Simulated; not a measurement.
# RaF2: what the settings do to the optical spectrum, part 2 of 2

Aim: to see which settings the spectrum of RaF2 depends on, and what each costs. The cell comes from an older database entry, whose edges can differ from later determinations, mostly by under a per cent.

DFT, PBE, plane-wave PAW, default files, scalar-relativistic, independent-particle optical response without local fields.

So far, electronic dielectric constant ε∞, mean over x, y and z (by symmetry where fewer were run): step 2 (spectrum) 2.60.

The database entry behind the starting cell is an old determination (1936), so it need not match the best structure at ambient conditions.

## 6. Bands of the ground state alone

Transitions reach only as high as the empty bands summed, and the bands left out also lower the static response.

This step: DFT, PBE, plane-wave PAW, default files, scalar-relativistic, independent-particle optical response without local fields.

The input, input.yaml:

```yaml
crystal:
  lattice:
    - [0.0, 3.184, 3.184]
    - [3.184, 0.0, 3.184]
    - [3.184, 3.184, 0.0]
  atoms:
    - { symbol: Ra, position: [0.0, 0.0, 0.0] }
    - { symbol: F, position: [0.75, 0.75, 0.75] }
    - { symbol: F, position: [0.25, 0.25, 0.25] }
kpoints:
  mp_grid: { grid: [6, 6, 6] }
scf:
  occupations: { method: fixed }
  n_extra_bands: 7
hamiltonian:
  xc: pbe
  pseudopotentials: { kind: paw }
output:
  optics:
    e_range: [0, 40]
    de: 0.05
    sigma: 0.15
    nscf_kmesh: { grid: [8, 8, 8] }
    bands: scf
```

On the command line:

```
> dft run input.yaml --threads 2 --pin off --max-ram 5120MiB --backend cpu --events-out ev --progress --plain --runs-dir out
```

Numbers of over 12 decimals in the logs are rounded to 6 here.

Log:

```text
[...]
Crystal: 3 atoms, lattice volume = 64.558 Å³
Basis set: ecut = 540 eV, 1837 PW (Γ)
Bands: 24, of which v1, the nominal top of the filled ones, is band 17 counted from 1 (16 counted from 0)
[...]
k-points: 16 of 216
[...]
SCF 1 converged in 11 iterations: F = -16980.713627 eV  dr2 = 1.74e-13
[...]
SCF converged after 11 iterations
Free energy (F): -16980.713627 eV
[...]
Fermi energy:    4.758310 eV
[...]
(head of the table of spectra)
# eps_inf(xx yy zz) = 2.167860 2.167860 2.167860
# eps_inf_bands = summed_by_request
# eps_inf_summed_bands(xx yy zz) = 2.167860 2.167860 2.167860
# k_sum = mesh_cells
# eps2_relative_error = 0.0037
# eps_inf_relative_error = 0.0037
# f_sum_n_eff(xx yy zz) = 10.278682 10.278682 10.278682 of n_electrons = 34.000000
# f_sum_n_eff_momentum_only(xx yy zz) = 7.740418 7.740418 7.740418
# n_bands = 24
# valid_up_to_ev = 11.877916
# loss_band_truncation_warned_of = loss_summed_bands_xx loss_summed_bands_yy loss_summed_bands_zz
# evaluated_top_ev = 73.300000
# all_electron_strengths = true
```

Wall time 15 s (2 threads of Arm Neoverse V2, shared host); peak memory 0.68 GiB; 30 s of CPU time.

Read-outs, printed or worked out from the files:

| Item | Value |
| --- | --- |
| electronic dielectric constant ε∞, mean over x, y and z (by symmetry where fewer were run) | 2.168 |
| absorption onset, first axis (α over 10⁴ cm⁻¹, or the direct gap if that lies higher) | 6.234 eV |
| main peak of Im epsilon, first axis | 9.999 eV |
| least direct gap on the mesh | 6.234 eV |
| bands summed | 24 |
| spectra valid up to | 11.88 eV |
| program's estimate of the k-sum error in Im epsilon | 0.37 % |
| electrons in the f-sum | 10.28 |

The runs together. Table of Im ε by photon energy; read off at these points:

| photon energy (eV) | base run | bands of the ground state alone |
| --- | --- | --- |
| 4.0 | 0 | 0 |
| 6.0 | 0.00136 | 0.00140 |
| 8.0 | 1.02 | 1.02 |
| 10.0 | 4.00 | 3.99 |
| 12.0 | 0.690 | - |
| 13.3 | 3.36 | - |
| 14.0 | 2.91 | - |
| 14.3 | 3.55 | - |
| 16.0 | 3.15 | - |
| 16.5 | 3.99 | - |
| 17.2 | 3.18 | - |
| 18.0 | 0.635 | - |
| 20.0 | 1.51 | - |
| 22.0 | 0.671 | - |
| 24.0 | 0.723 | - |
| 26.0 | 0.311 | - |
| 28.0 | 0.258 | - |
| 30.0 | 0.307 | - |
| 32.0 | 0.298 | - |
| 34.0 | 0.260 | - |
| 36.0 | 0.206 | - |
| 38.0 | 0.122 | - |
| 40.0 | 0.112 | - |

ε∞ goes from 2.60 to 2.17, the least direct gap stays at 6.23 eV and the onset stays at 6.23 eV, in 44 % of the base run's time. This run lacks the estimate for the higher bands; the summed bands alone gave 2.58 in the other.

## 7. One more variant

In this try the input is made faulty on purpose, to show what that does.

Changes to input.yaml since step 6:

```diff
@@ -13,3 +13,4 @@
   occupations: { method: fixed }
-  n_extra_bands: 7
+  n_extra_bands: 1
+  max_iter: 60
 hamiltonian:
```

Log:

```text
[...]
Crystal: 3 atoms, lattice volume = 64.558 Å³
Basis set: ecut = 540 eV, 1837 PW (Γ)
Bands: 18, of which v1, the nominal top of the filled ones, is band 17 counted from 1 (16 counted from 0)
Symmetry: 48 space group operations
[...]
k-points: 16 of 216
[...]
SCF iter   1: F=—  HF=-16988.390132 eV  |F-HF|=—  |Δ(HF+E_count)|=         —  Δρ=2.17e-1  dr2=2.90e1  ethr=3.10e-3  ⟨swp⟩=5.3  Hψ=1242  notcnv=0
[...]
SCF iter  11: F=-16980.713627 eV  HF=-16980.713627 eV  |F-HF|=0.00e0  |Δ(HF+E_count)|=  3.64e-11  Δρ=2.89e-8  dr2=1.97e-13  ethr=1.00e-12  ⟨swp⟩=3.5  Hψ=939  notcnv=0
SCF 1 converged in 11 iterations: F = -16980.713627 eV  dr2 = 1.97e-13
[...]
NSCF: frozen V_eff on 29 k-points
SCF converged after 11 iterations
Free energy (F): -16980.713627 eV
[...]
Internal energy: -16980.713627 eV  (E = F + TS)
E sigma→0 (E₀):  -16980.713627 eV
Fermi energy:    4.758310 eV
[...]
--- Band table (eV; the first three rows and the last of 16) ---
  k-point 0: bands = [... 13 lower, 3.3370, 4.6166, 4.6166, 4.6166, 10.8511]
  k-point 1: bands = [... 13 lower, 3.6223, 4.4261, 4.6094, 4.6094, 11.5184]
  k-point 2: bands = [... 13 lower, 4.0737, 4.2494, 4.6256, 4.6256, 12.8261]
  k-point 15: bands = [... 13 lower, 4.4115, 4.4416, 4.5018, 4.5694, 12.2295]
```

Wall time 14 s (2 threads); peak memory 0.58 GiB; 27 s of CPU time.

Reading the cycles: dr2 is the Hartree energy of the density residual (eV), the measure of convergence; HF is the Harris–Foulkes estimate of the energy, which meets the free energy F at convergence.

The run finished. A setting was moved off its sound value on purpose, so it serves as a test and not as the result.

The fault put into the input: too few empty bands for the window (output.optics.bands = "scf" and scf.n_extra_bands = 1).

The cure is to go back to the base run's input.

ε∞ goes from 2.60 to 1.26 and the least direct gap stays at 6.23 eV, in 40 % of the base run's time. This run lacks the estimate for the higher bands; the summed bands alone gave 2.58 in the other.

The runs together. Table of Im ε by photon energy; read off at these points:

| photon energy (eV) | sound run | this run |
| --- | --- | --- |
| 4.0 | 0 | 0 |
| 6.0 | 0.00136 | - |
| 8.0 | 1.02 | - |
| 10.0 | 4.00 | - |
| 12.0 | 0.690 | - |
| 13.3 | 3.36 | - |
| 14.0 | 2.91 | - |
| 14.3 | 3.55 | - |
| 16.0 | 3.15 | - |
| 16.5 | 3.99 | - |
| 17.2 | 3.18 | - |
| 18.0 | 0.635 | - |
| 20.0 | 1.51 | - |
| 22.0 | 0.671 | - |
| 24.0 | 0.723 | - |
| 26.0 | 0.311 | - |
| 28.0 | 0.258 | - |
| 30.0 | 0.307 | - |
| 32.0 | 0.298 | - |
| 34.0 | 0.260 | - |
| 36.0 | 0.206 | - |
| 38.0 | 0.122 | - |
| 40.0 | 0.112 | - |

## 8. Cost and result

Missteps, static runs and runs along another axis are left out of this table.

Times are for 2 threads of Arm Neoverse V2, shared host. Results by setting:

| no. | run | electronic dielectric constant ε∞, mean over x, y and z (by symmetry where fewer were run) | absorption onset, first axis (α over 10⁴ cm⁻¹, or the direct gap if that lies higher) (eV) | time | memory (GiB) |
| --- | --- | --- | --- | --- | --- |
| 1 | spectrum | 2.602 | 6.234 | 36 s | 0.89 |
| 2 | line width, 0.5 eV | 2.603 | 6.234 | 23 s | 0.78 |
| 3 | functional RPBE | 2.556 | 6.506 | 36 s | 0.9 |
| 4 | functional PBEsol | 2.636 | 6.114 | 36 s | 0.9 |
| 5 | bands of the ground state alone | 2.168 | 6.234 | 15 s | 0.68 |

## 9. What came out

```yaml
electronic_dielectric_constant_eps_infinity_mean_over_x_y_and_z_by_symmetry_where_fewer_were_run_independent_particles: 2.60
absorption_onset_first_axis_alpha_over_1e4_cm_minus1_or_the_direct_gap_if_that_lies_higher: 6.23 eV
main_peak_of_im_epsilon_first_axis: 16.5 eV
centre_of_weight_of_the_strongest_loss_peak_in_the_window_first_axis: 21.3 eV
```

What this shows: ε∞, missteps apart, moves most in “bands of the ground state alone, against the summed bands alone” (-16 %), “functional RPBE” (-2 %) and “functional PBEsol” (+1 %). It changes by under 1 % in “line width, 0.5 eV”. Absorption passes 10⁴ cm⁻¹ from the direct gap on, 6.23 eV, in the ultraviolet, so the visible is passed. Across the runs of step 8 the electronic dielectric constant ε∞, mean over x, y and z (by symmetry where fewer were run) runs from 2.17 (bands of the ground state alone) to 2.64 (functional PBEsol), while the wall time spans a factor of 2.3. Excitons and phonon-assisted transitions are missing, and so are local fields; PBE gaps are as a rule too small, which pulls the onset down and ε∞ up. In the base run ε includes the program's bounded estimate of what the bands above those summed add. Spin-orbit coupling is left out although heavy atoms are present.

[Logs are printed without paths, hosts, clocks, repeated set-up lines and the standing remarks that a program may print on its own settings, such as how far it seeks lower states.]

[Hosts, paths, dates, database ids (printed as entryN), source tags and the programs' standing remarks are cut or masked in the printed files.]
